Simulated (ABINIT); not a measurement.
# Quasiparticle gap of CsCdF3 (Pm-3m) in ABINIT

Aim: the G0W0 gap of CsCdF3 (Pm-3m) on LDA, step by step.

Program: ABINIT 10.8.3. Level of theory: LDA and many-body steps on it, plane waves. Results are calculated unless marked as measured.

Most raw output is cut from this account.

## (1) The starting structure

The structure is cubic, space group Pm-3m (No. 221). The conventional cell has a = 4.487 Å, b = 4.487 Å, c = 4.487 Å, α = 90.00°, β = 90.00°, γ = 90.00°. Nearest to Cs lie 12 F at 3.17 Å. Cd has 6 F at 2.24 Å nearest. F has 2 Cd at 2.24 Å and 4 Cs at 3.17 Å nearest. Farther neighbours and most contacts between anions are not listed.

The cell and positions are those that the Materials Project relaxed with its own functionals (PBE, PBE+U or r2SCAN), kept fixed. Spin-orbit coupling is left out unless a step names it.

## (2) Ground state

This step: ABINIT 10.8.3; DFT, LDA, plane waves, norm-conserving pseudopotentials.

The ground-state density comes first.

run.abi reads:

```
acell 3*1.0 Angstrom
rprim 
  4.486810680000 0.000000000000 0.000000000000
  0.000000000000 4.486810680000 0.000000000000
  0.000000000000 0.000000000000 4.486810680000
ntypat 3
znucl 55 48 9
natom 5
typat 1 2 3 3 3
xred 
  0.000000000000 0.000000000000 0.000000000000
  0.500000000000 0.500000000000 0.500000000000
  0.000000000000 0.500000000000 0.500000000000
  0.500000000000 0.000000000000 0.500000000000
  0.500000000000 0.500000000000 0.000000000000
pp_dirpath "pseudos"
pseudos "Cs.upf, Cd.upf, F.upf"
ecut 47
ngkpt 6 6 6
nshiftk 1
shiftk 0 0 0
kptopt 1
chksymbreak 0
nband 31
occopt 1
tolvrs 1e-10
nstep 60
prtwf 0
optforces 0
optstress 0
indata_prefix "in"
outdata_prefix "out"
tmpdata_prefix "tmp"
```

The run is started by

```bash
OMP_NUM_THREADS=1 mpirun -n 8 abinit run.abi > log
```

It took 54 s on 8 MPI ranks of Arm Neoverse V2, shared host; peak memory 0.82 GiB.

Numbers from this step:

```
total energy               : -7419.1687 eV
gap                        : 3.083 eV
k of the valence top       : 0.5, 0.5, 0.5
k of the conduction bottom : 0, 0, 0
least direct gap           : 4.172 eV
```

The gap is indirect, with the least direct gap 1.09 eV higher.

## (3) Bands along the symmetry lines

Levels along a band path, at the cheap level, show where the edges lie and whether the meshes to come will hold them.

run.abi reads:

```
acell 3*1.0 Angstrom
rprim 
  4.486810680000 0.000000000000 0.000000000000
  0.000000000000 4.486810680000 0.000000000000
  0.000000000000 0.000000000000 4.486810680000
ntypat 3
znucl 55 48 9
natom 5
typat 1 2 3 3 3
xred 
  0.000000000000 0.000000000000 0.000000000000
  0.500000000000 0.500000000000 0.500000000000
  0.000000000000 0.500000000000 0.500000000000
  0.500000000000 0.000000000000 0.500000000000
  0.500000000000 0.500000000000 0.000000000000
pp_dirpath "pseudos"
pseudos "Cs.upf, Cd.upf, F.upf"
ecut 47
iscf -2
irdden 1
kptopt 0
nkpt 50
kpt 
  0.00000000 0.00000000 0.00000000
  0.00000000 0.06250000 0.00000000
  0.00000000 0.12500000 0.00000000
  0.00000000 0.18750000 0.00000000
  0.00000000 0.25000000 0.00000000
  0.00000000 0.31250000 0.00000000
  0.00000000 0.37500000 0.00000000
  0.00000000 0.43750000 0.00000000
  0.00000000 0.50000000 0.00000000
  0.06250000 0.50000000 0.00000000
  0.12500000 0.50000000 0.00000000
  0.18750000 0.50000000 0.00000000
  0.25000000 0.50000000 0.00000000
  0.31250000 0.50000000 0.00000000
  0.37500000 0.50000000 0.00000000
  0.43750000 0.50000000 0.00000000
  0.50000000 0.50000000 0.00000000
  0.43750000 0.43750000 0.00000000
  0.37500000 0.37500000 0.00000000
  0.31250000 0.31250000 0.00000000
  0.25000000 0.25000000 0.00000000
  0.18750000 0.18750000 0.00000000
  0.12500000 0.12500000 0.00000000
  0.06250000 0.06250000 0.00000000
  0.00000000 0.00000000 0.00000000
  0.06250000 0.06250000 0.06250000
  0.12500000 0.12500000 0.12500000
  0.18750000 0.18750000 0.18750000
  0.25000000 0.25000000 0.25000000
  0.31250000 0.31250000 0.31250000
  0.37500000 0.37500000 0.37500000
  0.43750000 0.43750000 0.43750000
  0.50000000 0.50000000 0.50000000
  0.43750000 0.50000000 0.43750000
  0.37500000 0.50000000 0.37500000
  0.31250000 0.50000000 0.31250000
  0.25000000 0.50000000 0.25000000
  0.18750000 0.50000000 0.18750000
  0.12500000 0.50000000 0.12500000
  0.06250000 0.50000000 0.06250000
  0.00000000 0.50000000 0.00000000
  0.50000000 0.50000000 0.50000000
  0.50000000 0.50000000 0.43750000
  0.50000000 0.50000000 0.37500000
  0.50000000 0.50000000 0.31250000
  0.50000000 0.50000000 0.25000000
  0.50000000 0.50000000 0.18750000
  0.50000000 0.50000000 0.12500000
  0.50000000 0.50000000 0.06250000
  0.50000000 0.50000000 0.00000000
istwfk *1
nband 32
nbdbuf 2
tolwfr 1e-08
nstep 40
prtwf 0
prtvol 0
indata_prefix "in"
outdata_prefix "out"
tmpdata_prefix "tmp"
```

Elapsed: 78 s, on 8 MPI ranks; peak memory 0.82 GiB; 10 min of CPU time.

Numbers from this step:

```yaml
gap: 3.083 eV
k_of_the_valence_top: 0.5, 0.5, 0.5
k_of_the_conduction_bottom: 0, 0, 0
least_direct_gap: 4.172 eV
```

The gap is 3.083 eV, as in the run before at this level.

Electronic bands along the path, in eV, zero at the top of the highest filled band:

```csv
point,band 22,band 23,band 24,band 25,band 26,band 27,band 28,band 29
Γ,-1.45,-1.09,-1.09,-1.09,3.08,7.41,7.41,9.53
halfway,-1.45,-1.45,-1.13,-1.13,4.10,7.81,7.91,9.68
X,-1.47,-1.47,-1.12,-1.12,5.53,7.33,8.26,9.63
halfway,-1.41,-1.25,-1.10,-0.61,5.87,7.99,8.93,9.32
M,-1.23,-1.23,-1.06,0.00,6.29,8.90,9.43,9.43
halfway,-1.41,-1.33,-1.22,-0.86,4.81,8.07,8.73,9.34
Γ,-1.45,-1.09,-1.09,-1.09,3.08,7.41,7.41,9.53
halfway,-1.31,-1.25,-0.90,-0.90,5.32,8.55,8.55,9.61
R,-0.98,-0.98,0.00,0.00,7.03,7.03,7.03,8.09
halfway,-1.21,-1.07,-1.01,-0.49,6.15,8.02,8.26,9.52
X,-1.47,-1.47,-1.12,-1.12,5.53,7.33,8.26,9.63
jump to R,-0.98,-0.98,0.00,0.00,7.03,7.03,7.03,8.09
halfway,-1.10,-1.05,-0.90,0.00,6.53,7.85,7.85,9.13
M,-1.23,-1.23,-1.06,0.00,6.29,8.90,9.43,9.43
```

## (4) Empty states on the mesh, 2×2×2 mesh, 92 bands

The sums over transitions need many empty states on a uniform mesh; this step solves for them.

run.abi reads:

```
acell 3*1.0 Angstrom
rprim 
  4.486810680000 0.000000000000 0.000000000000
  0.000000000000 4.486810680000 0.000000000000
  0.000000000000 0.000000000000 4.486810680000
ntypat 3
znucl 55 48 9
natom 5
typat 1 2 3 3 3
xred 
  0.000000000000 0.000000000000 0.000000000000
  0.500000000000 0.500000000000 0.500000000000
  0.000000000000 0.500000000000 0.500000000000
  0.500000000000 0.000000000000 0.500000000000
  0.500000000000 0.500000000000 0.000000000000
pp_dirpath "pseudos"
pseudos "Cs.upf, Cd.upf, F.upf"
ecut 47
ngkpt 2 2 2
nshiftk 1
shiftk 0 0 0
kptopt 1
chksymbreak 0
iscf -2
irdden 1
istwfk *1
nband 92
nbdbuf 8
tolwfr 1e-09
nstep 60
prtvol 0
indata_prefix "in"
outdata_prefix "out"
tmpdata_prefix "tmp"
```

The job ended after 42 s (8 MPI ranks; peak memory 0.64 GiB; 5.5 min of CPU time).

This step gave:

```yaml
gap: 3.083 eV
k_of_the_valence_top: 0.5, 0.5, 0.5
k_of_the_conduction_bottom: 0, 0, 0
least_direct_gap: 4.172 eV
k_points_computed: 4
lowest_point_of_the_top_converged_band_above_the_valence_top: 37.97 eV
```

On this mesh the gap is 3.083 eV.

## (5) Screening, 2×2×2 mesh, 84 bands, screening to 106.1 eV

The RPA dielectric matrix is built and inverted for each q.

This step: RPA screening on LDA, plane waves, norm-conserving pseudopotentials.

run.abi: that of step 4 with these lines changed.

```diff
@@ -23,10 +23,11 @@
 chksymbreak 0
-iscf -2
-irdden 1
 istwfk *1
-nband 92
-nbdbuf 8
-tolwfr 1e-09
-nstep 60
-prtvol 0
+occopt 1
+irdwfk 1
+optdriver 3
+nband 84
+ecuteps 3.9
+inclvkb 2
+awtr 1
+symchi 1
 indata_prefix "in"
```

Wall time 11 s (8 MPI ranks); peak memory 2.2 GiB.

This step gave:

```
ε∞ with local fields, on this mesh, along the program's q direction : 2.704
the same without local fields                                       : 2.925
plasma frequency                                                    : 27.63 eV
plane waves in the screening matrix                                 : 251
```

Local fields lower ε∞ by 8 %. On a Γ-centred mesh this coarse the value itself is usually too large, while a short band sum pulls it down.

## (6) Self-energy, 2×2×2 mesh, 84 bands, screening to 106.1 eV

The self-energy is evaluated for the states that the input lists, and the levels follow from it, in one-shot runs by the linearised quasiparticle equation.

This step: G0W0 on LDA, plane waves, norm-conserving pseudopotentials.

run.abi: that of step 5 with these lines changed.

```diff
@@ -26,8 +26,17 @@
 irdwfk 1
-optdriver 3
+optdriver 4
 nband 84
+gwcalctyp 0
+ecutsigx 47
+symsigma 1
+nkptgw 2
+kptgw 
+  0.5000000000 0.5000000000 0.5000000000
+  0.0000000000 0.0000000000 0.0000000000
+bdgw 
+  24 28
+  23 28
 ecuteps 3.9
-inclvkb 2
-awtr 1
-symchi 1
+irdscr 1
+ppmodel 1
 indata_prefix "in"
```

The job ended after 5 s (8 MPI ranks; peak memory 1.4 GiB).

Numbers from this step:

- G0W0 gap on the points computed: 6.335 eV
- starting gap on the mesh: 3.083 eV
- k of the valence top: 0.5, 0.5, 0.5
- k of the conduction bottom: 0, 0, 0
- Z at the valence top: 0.801
- Z at the conduction bottom: 0.865
- least direct G0W0 gap on the computed points: 7.631 eV

The gap on the mesh goes from 3.08 eV to 6.33 eV, a correction of +3.25 eV.

Limits: finite bands, cutoff and mesh; d shell near the gap, gap tends to lie low; no spin-orbit coupling; coarse k mesh. v1 is the top filled band, c1 the lowest empty one. The levels before and after the correction (eV, zero at the valence-band top of each column):

```csv
,conduction bottom,valence top
Kohn-Sham,3.08,0.00
G0W0,6.33,0.00
```

```csv
,level,energy (eV)
Kohn-Sham,(0.5 0.5 0.5) v2-v1,0.000
Kohn-Sham,(0.5 0.5 0.5) c1-c3,7.032
Kohn-Sham,Γ v3-v1,-1.090
Kohn-Sham,Γ c1,3.083
Kohn-Sham,Γ c2-c3,7.410
G0W0,(0.5 0.5 0.5) v2-v1,0.000
G0W0,(0.5 0.5 0.5) c1-c3,10.042
G0W0,Γ v3-v1,-1.296
G0W0,Γ c1,6.335
G0W0,Γ c2-c3,10.196
```

## (7) Where the time went

Times are wall times on 8 MPI ranks of Arm Neoverse V2, shared host, good to a factor of about two.

```csv
step,time,share,memory (GiB)
ground state,54 s,29 %,0.82
bands along the symmetry lines,78 s,41 %,0.82
empty states on the mesh,42 s,22 %,0.64
screening,11 s,6 %,2.2
self-energy,5 s,3 %,1.4
```

## (8) Results

* LDA gap: 3.08 eV, indirect
* G0W0 gap on the mesh: 6.33 eV
* GW settings: 2×2×2 mesh, 84 bands, screening to 106.1 eV, Godby-Needs plasmon pole
* known limits: not at the basis limit; d shell near the gap, gap tends to lie low; no spin-orbit coupling; coarse k mesh

In words: G0W0 moves the gap on the mesh from 3.08 eV to 6.33 eV (+3.25 eV), with Z of 0.80 and 0.86 at the edges. Local fields lower the RPA ε∞ on this mesh from 2.93 to 2.70; a Γ-centred mesh this coarse tends to raise both, most where the direct gap is narrow, while a short band sum lowers them. Only 2 of the mesh's irreducible points were corrected, so a valley elsewhere could overtake. Bands and cutoff are finite, so the gap is not at the basis limit. The miss can reach some tenths of an eV and take either sign; the mesh is an error of its own. In the G0W0 run levels were corrected at 2 k points alone, so a gap called «on the mesh» is the least over those, and an edge elsewhere would be missed. The 2×2×2 mesh is coarse for this cell, which bears on the long-range parts of exchange and screening. This is the ideal cubic cell; many perovskites, halides above all, are cubic only on average, and local tilts or off-centring can widen the gap. A d shell, filled or nearly so, lies near the gap. One-shot GW converges very slowly in bands there, not always from below, and on a semilocal start the gap tends to come out low; starts rich in exact exchange can overshoot instead. The many-body steps are scalar-relativistic: spin-orbit coupling is not in them.

[Paths, hosts, dates, memory and timing lines, banners, echoed tables and standing remarks are left out of the program output.]

[Logs are printed without paths, hosts, clocks, repeated set-up lines and the standing remarks that a program may print on its own settings, such as how far it seeks lower states.]

[Runs of the session that timed out or met a known fault of the program may be left out.]

[Hosts, paths, dates, database ids (printed as entryN), source tags and the programs' standing remarks are cut or masked in the printed files.]

[G0W0 gaps are taken among the corrected bands and points alone; a level outside them can change the order at an edge.]

[Where the unnamed code stands beside ABINIT at settings called matched, ABINIT's density can come from a denser mesh and the files from another edition; pairs whose starting gaps differed by over 0.03 eV were left out, so agreement reads better than it is.]
